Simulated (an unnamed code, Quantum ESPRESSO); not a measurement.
# Bands by layer and vacuum level of trilayer T-MoS2, part 2 of 7

How far below the vacuum do the levels of trilayer T-MoS2 lie, and where along the normal do they sit?

The unnamed code and Quantum ESPRESSO 7.5; DFT, PBEsol, plane-wave PAW, default files, scalar-relativistic (the session's first sound run).

So far, work function, upper face (eV): step 2 (relaxation) 5.17.

## (3) Bands by layer (continued)

A(k,E), total over k along the path and E. Zero: Fermi level.

Ten even steps from '_' (0.1 eV⁻¹) to '@' (9.1 eV⁻¹), each cell a mean:
```
..::::::::::::--====::______::------::__________..::::::::..
__..::------::..________________....______..::----::::..____
__..==++++++--..______________________..::--------====--..__
====..____..----::..__________..::--==++**++========++****==
%%++::......::--==++--..__..--++****++==::..______....::++%%
==++**++--::::--==++####++**##==::....________________..--==
__..::==++==--....::--**@@##--..____________________..--::__
________..--====------**@@**==--::..______________::--..____
____________....::--**%%++%%##======--::....::::--::..______
__________..::====++##::::::**********####**++++::__________
______..::----::--++::______::====++**------======....______
__..::::::::..::**==::......::----..::==----====++++--::....
====----::--**##==::::......::::--......::--::..::====----==
==++++==++**==::--====++**++====****====--::......::==++++==
====++****==::==::::==******==::..--====++**++++++++++======
----++====--++==------..__..::------==::::::----------==----
::++==----++==----::..________..::--====::::----------==++--
@@**====++==::::::....______....::::--==--::--==========**@@
++++++++==----::..................::::--==--..........::++++
__......______..........................::--..__....--==::__
____________________............__________..----==--::______
______________________________________________....__________
```
Columns: k along the path (Å⁻¹) from 0 to 3.13; rows upwards: E (eV) from -7.7 to 2.75.

A(k,E), top over k along the path and E. Zero: Fermi level.

Ten even steps from '_' (0.03 eV⁻¹) to '@' (2.29 eV⁻¹), each cell a mean:
```
..::::::::::::--==--::______..------::____________::------..
__..::--==--::..________________....______..::----::::..____
__::++****++--..______________________..::====--==++++--..__
==++::......----::..__________..::--==**##********++**##**==
@@++::......::--++==::..____::++******==::............--**@@
==**##**----------==**++--++**==::....________________..====
__..::==++==--......::++##++::..____________________..--::__
________..--======----++@@**----::..______________::--..____
____________....::--**@@**@@##======--..........::::________
____________..----++##--::--******++**##****====::__________
________..::::..::++::..__..::==--++++------====--..________
____....::::..::**--::......::--::....----::--==++++::..____
::::::::::::++**--..............--..__..::::......--==::::::
**++==--==++==::--====++**++====++**==----::........--==++**
++++**%%##==::--::::==******==::..------==++++========++++++
::--==------++--::----..__..::--::--==::::--------======--::
::--::::::++++==--::..________::----====::::--------::::--::
%%++====++==------::....__....::::------::::::::------==++%%
--======::............................::--::..______..::==--
____..__________......::::::::....______..::..____..::::..__
______________________........____________..::----::..______
____________________________________________________________
```
Columns: k along the path (Å⁻¹) from 0 to 3.13; rows upwards: E (eV) from -7.7 to 2.75.

A(k,E), middle over k along the path and E. Zero: Fermi level.

Ten even steps from '_' (0.04 eV⁻¹) to '@' (2.86 eV⁻¹), each cell a mean:
```
::::..::::::::::----::______::----::::__________..::::::::::
__..::--::::::..________________..________..::----::::..____
__::==++++++--::____________________..::----------====--..__
====..____..::::--::__________..--==++++****++====++++****==
##++--::::::::--======::....==++++++++==::..______....::++##
==++++==--::::----++**##**##**==::::..________________..--==
__..::==++==--::..::--##@@##--..____________________..--::..
________..------------**@@##====--..______________::::..____
____________....::::++%%++%%##==------::..::::::--::..______
__________..::----++##::..::********++******++++--__________
______..::::::::--++::______::==--++**==----------::..______
....::::..::..--++--..........----..::==------======--::::..
**==--------****==::::......::::--......::::::..::------==**
::--==++****==--======++**++====****====--::......::==++--::
------======::==--::==******++--..======++******++++++------
----======--**++==--::..__..::----====::..::::--------==--==
--++++==--==--::::..__________..::::----::::::....::--++++--
@@**========..__........__..........::==::::--==========++@@
****++++++------..____......____..::::--==--::........--++**
....::..______..::..__________..::::....----..__....--==::..
__________________..::......::..__________::--------::______
______________________________________________....__________
```
Columns: k along the path (Å⁻¹) from 0 to 3.13; rows upwards: E (eV) from -7.7 to 2.75.

Peaks of A(k,E) at the labelled points: for each region the eleven nearest the zero at most, each over 6 % of that point's highest, and the highest may be left out; weight and spread sum the levels within three half widths or 0.3 eV, so near peaks share levels. Peaks of the spectral function, the first 40 of 69 rows:

```csv
point,weight on,E (eV),A (1/eV),weight near the peak,rms spread of levels (eV)
K,total,-5.66,12.61,9,0.173
K,total,-4.72,3.465,3,0.172
K,total,-4.36,5.422,3,0.172
K,total,-3.84,6.958,3,0.034
K,total,-3.26,5.745,3,0.086
K,total,0.2,5.559,4,0.176
K,total,0.82,11.25,7,0.136
K,top,-5.68,3.131,1.712,0.108
K,top,-4.36,1.263,0.56,0.144
K,top,-3.86,2.58,1.173,0.026
K,top,-3.28,0.787,0.342,0.086
K,top,0.22,1.244,1.205,0.162
K,top,0.56,2.488,2.476,0.23
K,top,0.82,3.017,2.108,0.145
K,middle,-5.98,2.717,1.888,0.14
K,middle,-5.74,3.029,2.903,0.205
K,middle,-5.54,3.121,1.987,0.12
K,middle,-4.72,1.248,1.146,0.173
K,middle,-4.36,1.878,1.146,0.173
K,middle,-3.78,0.667,0.147,0.003
K,middle,-3.26,2.28,1.339,0.09
K,middle,0.18,2.08,0.905,0.071
K,middle,0.82,3.991,1.983,0.057
Γ,total,-7.18,2.334,1,0
Γ,total,-6.6,2.414,1,0
Γ,total,-5.9,2.363,1,0
Γ,total,-3.92,14.77,7,0.019
Γ,total,-2.92,2.641,1,0
Γ,total,-1.84,2.814,1,0
Γ,total,-0.92,14.12,7,0.081
Γ,total,-0.24,12.42,8,0.131
Γ,top,-7.18,0.371,0.144,0
Γ,top,-6.6,0.777,0.338,0
Γ,top,-5.9,0.605,0.254,0
Γ,top,-3.92,3.749,1.773,0.017
Γ,top,-2.92,0.674,0.255,0
Γ,top,-1.84,0.809,0.296,0
Γ,top,-0.92,4.05,2.041,0.078
Γ,top,-0.22,2.43,1.376,0.109
Γ,middle,-7.18,0.959,0.437,0
```

The DOS has structure finer than the step of the table below, so its rows give means over 1 eV, whole bins alone (the curve runs from -17.0 to 2.48 eV). Peaks (eV: height): total -13.2: 10.9, -5.4: 9.10, -4.9: 8.56, -3.8: 11.8; S 3p -5.4: 6.00, -3.8: 5.99, -2.8: 5.80, -2.5: 6.01; Mo 4d -3.8: 5.17, -1.1: 3.27, 1.1: 5.73, 1.7: 6.34; S 3s -13.2: 8.52; Mo 5p* -5.4: 0.197, -4.9: 0.163, -3.8: 0.185, -2.8: 0.211.

* holds the states left over by the projection beside any projected weight of its own. The DOS by E, zero at the Fermi level; means over each step; values in states/eV/cell:

```csv
E (eV),total,S 3p,Mo 4d,S 3s,Mo 5p*,Mo 5s
-16,1.7e-4,0,0,9.0e-5,0,7.4e-5
-15,0.734,0.0176,0.00546,0.434,0.00306,0.274
-14,3.23,0.128,0.233,2.39,0.0287,0.453
-13,7.80,0.201,0.971,6.32,0.0688,0.228
-12,0.233,0.00574,0.00848,0.214,0.00302,0.00158
-11,0,0,0,0,0,0
-10,0,0,0,0,0,0
-9,0,0,0,0,0,0
-8,7.9e-4,4.9e-4,2.2e-4,0,5.6e-6,6.5e-5
-7,1.76,1.10,0.499,0.0342,0.0167,0.114
-6,6.57,4.35,1.81,0.136,0.0964,0.178
-5,6.77,4.13,2.17,0.232,0.131,0.119
-4,9.26,5.06,3.59,0.370,0.157,0.0870
-3,6.62,4.57,1.54,0.287,0.166,0.0554
-2,5.20,3.41,1.53,0.116,0.114,0.0193
-1,4.52,1.84,2.51,0.0564,0.0942,0.0151
0,3.97,1.83,2.01,0.0341,0.0784,0.0222
1,6.53,1.86,4.47,0.0374,0.0936,0.0739
```

This run's widths, added to any smearing of the DOS itself: Gaussian 0.35 eV, Lorentzian 0.2 eV plus 0.08 an eV of depth. The intensity by binding energy, zero at the Fermi level; values in % of the maximum within 13 eV:

```
binding energy (eV)  21.2 eV  150 eV  1486.7 eV  5414.7 eV  9251.7 eV
               -1.0     2.65    2.64       2.69       1.08      0.800
               -0.5     4.96    4.47       4.77       1.73       1.19
                0.0     23.0    17.8       20.9       6.49       3.91
                0.5     49.9    36.0       45.4       14.1       8.38
                1.0     65.1    48.0       59.0       18.2       10.8
                1.5     54.5    51.1       48.6       15.4       9.52
                2.0     58.3    65.5       51.9       17.4       11.4
                2.5     64.9    81.8       59.1       21.7       15.3
                3.0     66.7    83.4       62.4       24.0       17.4
                3.5     80.6    86.2       76.8       29.0       20.6
                4.0     99.5    99.8       93.7       34.2       23.7
                4.5     81.9    86.8       77.2       28.9       20.6
                5.0     71.4    78.8       66.6       24.8       17.7
                5.5     67.5    78.4       61.3       22.3       15.7
                6.0     57.7    66.6       52.6       19.3       13.9
                6.5     40.9    46.6       38.2       14.7       11.0
                7.0     22.4    25.9       21.8       9.07       7.12
                7.5     10.3    12.5       11.0       5.21       4.31
                8.0     5.29    7.12       6.88       3.87       3.40
                8.5     3.36    5.25       5.60       3.69       3.39
                9.0     2.39    4.55       5.35       4.01       3.80
                9.5     1.81    4.44       5.73       4.73       4.58
               10.0     1.43    4.84       6.75       5.99       5.87
               10.5     1.16    5.86       8.70       8.11       8.03
               11.0    0.966    7.95       12.4       11.9       11.9
               11.5        -    12.4       19.9       19.6       19.6
               12.0        -    22.6       37.0       37.0       37.0
               12.5        -    43.1       71.2       71.4       71.4
               13.0        -    60.9        102        101        101
               13.5        -    57.6       96.2       96.5       96.9
               14.0        -    40.0       66.8       68.1       68.9
               14.5        -    24.9       41.6       43.3       44.2
               15.0        -    15.2       25.4       26.7       27.4
               15.5        -    9.16       15.3       15.9       16.3
               16.0        -    5.84       9.64       9.93       10.1
               16.5        -    4.06       6.62       6.73       6.84
               17.0        -    3.01       4.85       4.89       4.95
```

Maxima picked by a test of local sharpness, so broad peaks and shoulders can be missing; peaks within 0.45 eV of a curve's cut are left out. Valence peaks, by row:

```
photon energy (eV)  binding energy (eV)  height (% of the maximum within 13 eV)  main shell  its share (%)
              21.2                 3.95                                     100       Mo 4d          63.29
              21.2                 2.75                                   67.16        S 3p          52.49
              21.2                 1.05                                   65.34       Mo 4d          75.35
               150                 13.2                                   62.56        S 3s          90.63
               150                  5.4                                   78.71        S 3p           81.2
               150                    4                                     100        S 3p          75.12
               150                 2.75                                   86.38        S 3p          83.73
              1487                 13.2                                   104.4        S 3s           88.8
              1487                 3.95                                   94.23       Mo 4d          62.14
              1487                    1                                    59.2       Mo 4d          77.51
              5415                 13.2                                   104.3        S 3s           94.7
              5415                 3.95                                   34.32       Mo 4d          47.06
              5415                    1                                   18.26       Mo 4d           69.3
              9252                 13.2                                   104.4        S 3s          95.14
              9252                 3.95                                   23.81        S 3s          42.84
              9252                    1                                   10.84       Mo 4d          59.29
```

The planar mean, electrostatic potential oscillates, so the rows of the table below give means over windows of 1.96 Å about each position, cut where the curve ends. Its maxima inside the range that stand out by 2 % of the span (Å: eV): 8.6: -6.83, 10.4: -6.86, 12.3: 3.44, 14.3: -7.00, 16.0: -7.00, 17.9: 3.44, 19.9: -6.86, 21.7: -6.83. Its minima: 8.0: -8.62, 9.4: -19.5, 10.9: -8.60, 13.7: -8.61, 15.1: -19.5, 16.5: -8.61, 19.4: -8.60, 20.9: -19.5, 22.3: -8.62.

From the Fermi level. The planar mean, electrostatic potential by z; means over each step:

z (Å), planar mean, electrostatic potential (eV) and a bar from the least value:
```
     0.98        5.2 ##############################
     2.94        5.2 ##############################
     4.90        5.2 ##############################
     6.86        0.6 ######################
     8.82      -12.3 #
    10.78       -7.6 #########
    12.74       -1.4 ###################
    14.70      -12.7 
    16.66       -6.3 ###########
    18.62       -2.3 ##################
    20.58      -12.9 
    22.54       -5.1 #############
    24.50        4.9 ##############################
    26.46        5.2 ##############################
    28.42        5.2 ##############################
```

Shapes are the site's partial DOS without matrix elements, which overweights lines from ligand s bands. Table of intensity by emission energy less the core level's binding energy, zero at the Fermi level; read off at these points; values in % of the unpolarised maximum:

| emission energy less the core level's binding energy (eV) | S K-beta | S K-beta, E along x | S K-beta, E along y | S K-beta, E along z | S L2,3 | Mo L-beta2 |
| --- | --- | --- | --- | --- | --- | --- |
| -17.0 | 0.708 | 0.693 | 0.693 | 0.739 | 3.65 | 3.13 |
| -16.0 | 0.978 | 0.957 | 0.957 | 1.02 | 7.45 | 4.58 |
| -15.0 | 1.62 | 1.59 | 1.59 | 1.68 | 21.1 | 7.51 |
| -14.0 | 2.88 | 2.82 | 2.82 | 3.01 | 59.5 | 12.8 |
| -13.0 | 3.46 | 3.14 | 3.14 | 4.11 | 97.4 | 15.7 |
| -12.0 | 2.51 | 2.32 | 2.32 | 2.88 | 30.8 | 11.8 |
| -11.0 | 2.48 | 2.43 | 2.43 | 2.59 | 9.22 | 9.16 |
| -10.0 | 3.30 | 3.29 | 3.29 | 3.30 | 4.39 | 9.48 |
| -9.0 | 5.25 | 5.32 | 5.32 | 5.10 | 2.63 | 12.5 |
| -8.0 | 10.8 | 11.2 | 11.2 | 10.1 | 1.89 | 20.5 |
| -7.0 | 33.7 | 35.3 | 35.3 | 30.5 | 2.30 | 38.7 |
| -6.0 | 75.1 | 77.0 | 77.0 | 71.3 | 4.19 | 64.5 |
| -5.0 | 87.3 | 85.7 | 85.7 | 90.5 | 6.78 | 86.6 |
| -4.0 | 99.9 | 101 | 101 | 97.4 | 9.75 | 99.9 |
| -3.0 | 94.5 | 81.5 | 81.5 | 121 | 7.98 | 85.6 |
| -2.8 | 95.3 | 81.3 | 81.3 | 123 | 7.55 | 82.6 |
| -2.0 | 75.1 | 70.1 | 70.1 | 84.9 | 3.28 | 77.3 |
| -1.0 | 45.9 | 41.9 | 41.9 | 53.7 | 2.15 | 75.4 |
| 0.0 | 20.1 | 18.8 | 18.8 | 19.9 | 0.678 | 46.8 |
| 1.0 | 5.49 | 5.14 | 5.14 | 5.94 | 0.314 | 20.8 |

Shapes are the site's partial DOS without matrix elements, which overweights lines from ligand s bands. Emission peaks, by row:

```
               line  energy (eV)  height (%)
           S K-beta        -3.95         100
           S K-beta         -2.8       95.43
S K-beta, E along x        -5.45       88.39
S K-beta, E along x        -3.95       101.3
S K-beta, E along y        -5.45       88.39
S K-beta, E along y        -3.95       101.3
S K-beta, E along z         -2.8       123.7
             S L2,3       -13.15         100
             S L2,3        -3.85       9.943
         Mo L-beta2       -13.15       15.84
         Mo L-beta2           -4         100
```

The broadened DOS, unweighted empty DOS by E, zero at the Fermi level; read off at these points:

E (eV), broadened DOS, unweighted empty DOS (states/eV/cell) and a bar:
```
    -0.93       0.00 
    -0.82       0.00 
    -0.62       0.01 
    -0.53       0.03 
    -0.42       0.11 
    -0.23       0.71 ###
    -0.12       1.36 ######
    -0.03       2.26 ##########
     0.17       4.25 ##################
     0.28       5.09 ######################
     0.38       5.80 #########################
     0.57       6.78 #############################
     0.68       7.01 ##############################
     0.78       7.05 ##############################
     0.97       6.74 #############################
     1.07       6.46 ###########################
     1.18       6.15 ##########################
     1.38       5.86 #########################
     1.48       5.96 #########################
     1.57       6.07 ##########################
     1.77       5.49 #######################
     1.88       4.72 ####################
```

Recipe: projected DOS times atomic cross section and asymmetry factor (linear light, 30° from the polarisation), occupied states only, Fermi edge at 300 K, a Lorentzian width of 0.2 eV growing by 0.08 eV per eV of binding energy, and a resolution of 0.35 eV. Each atom is damped by exp[−depth/(λ cos θ)], θ = 0° from the normal, λ from the universal curve. Curves are cut 10 eV under the photon energy, above any shell that the free atom's threshold puts out of reach, or at the lower edge of the window: 11.2 eV at 21.2 eV, 17.1 eV at 150 eV, 17.1 eV at 1486.7 eV, 17.1 eV at 5414.7 eV and 17.1 eV at 9251.7 eV. A star in tables and legends marks shells that hold the states left over by the projection (1.1 % of the filled ones), a stand-in for orbitals that the files don't project on. Matrix elements of the solid and inelastic losses aren't modelled, nor non-dipole terms, which matter above 3 keV.

How the area divides among the shells (%):

| shell | 21.2 eV | 150 eV | 1486.7 eV | 5414.7 eV | 9251.7 eV |
| --- | --- | --- | --- | --- | --- |
| S 3s | 0.0 | 26.2 | 40.0 | 69.5 | 78.1 |
| S 3p | 40.4 | 59.6 | 18.9 | 8.1 | 5.1 |
| Mo 5s | 0.0 | 0.5 | 1.3 | 4.2 | 6.3 |
| Mo 4d | 59.4 | 13.7 | 39.6 | 17.8 | 10.1 |

Cross sections used, in Mb an electron:

```csv
shell,21.2 eV,150 eV,1486.7 eV,5414.7 eV,9251.7 eV
S 3s,-,0.067,9.8e-4,4.3e-5,1.0e-5
S 3p,1.1,0.071,2.5e-4,3.5e-6,5.0e-7
Mo 5s,0.022,0.0084,2.2e-4,1.8e-5,5.6e-6
Mo 4d,5.0,0.047,8.4e-4,1.1e-5,1.5e-6
```

Measured cost of this study's runs, whether or not they are used above (MoS2, 9 atoms), on shared hosts:

| program | run | level | k-mesh | cutoff | hardware | wall time |
| --- | --- | --- | --- | --- | --- | --- |
| unnamed code | relaxation of atoms | PBEsol+D3(BJ) | 12×12×1 | 420 eV | 8 threads of Arm Neoverse V1 | 12 s |
| unnamed code | SCF, states at listed k-points, fields at the nuclei and DOS | PBEsol | 12×12×1 | 420 eV | 8 threads of Arm Neoverse V1 | 8.2 s |
| unnamed code | SCF and bands | PBEsol, spin-orbit | 12×12×1 | 420 eV | 8 threads of Arm Neoverse V1 | 2 min |

Each time is that of one step. Some steps read the files of earlier runs, which need not all be listed here.

[end of part 2 of 7]

[Logs are printed without paths, hosts, clocks, repeated set-up lines and the standing remarks that a program may print on its own settings, such as how far it seeks lower states.]

[Hosts, paths, dates, database ids (printed as entryN), source tags and the programs' standing remarks are cut or masked in the printed files.]

[Maps of the electrostatic potential energy from the unnamed code leave out the sawtooth potential of an applied field or a dipole correction, so their vacuum need not be flat; work functions include it.]
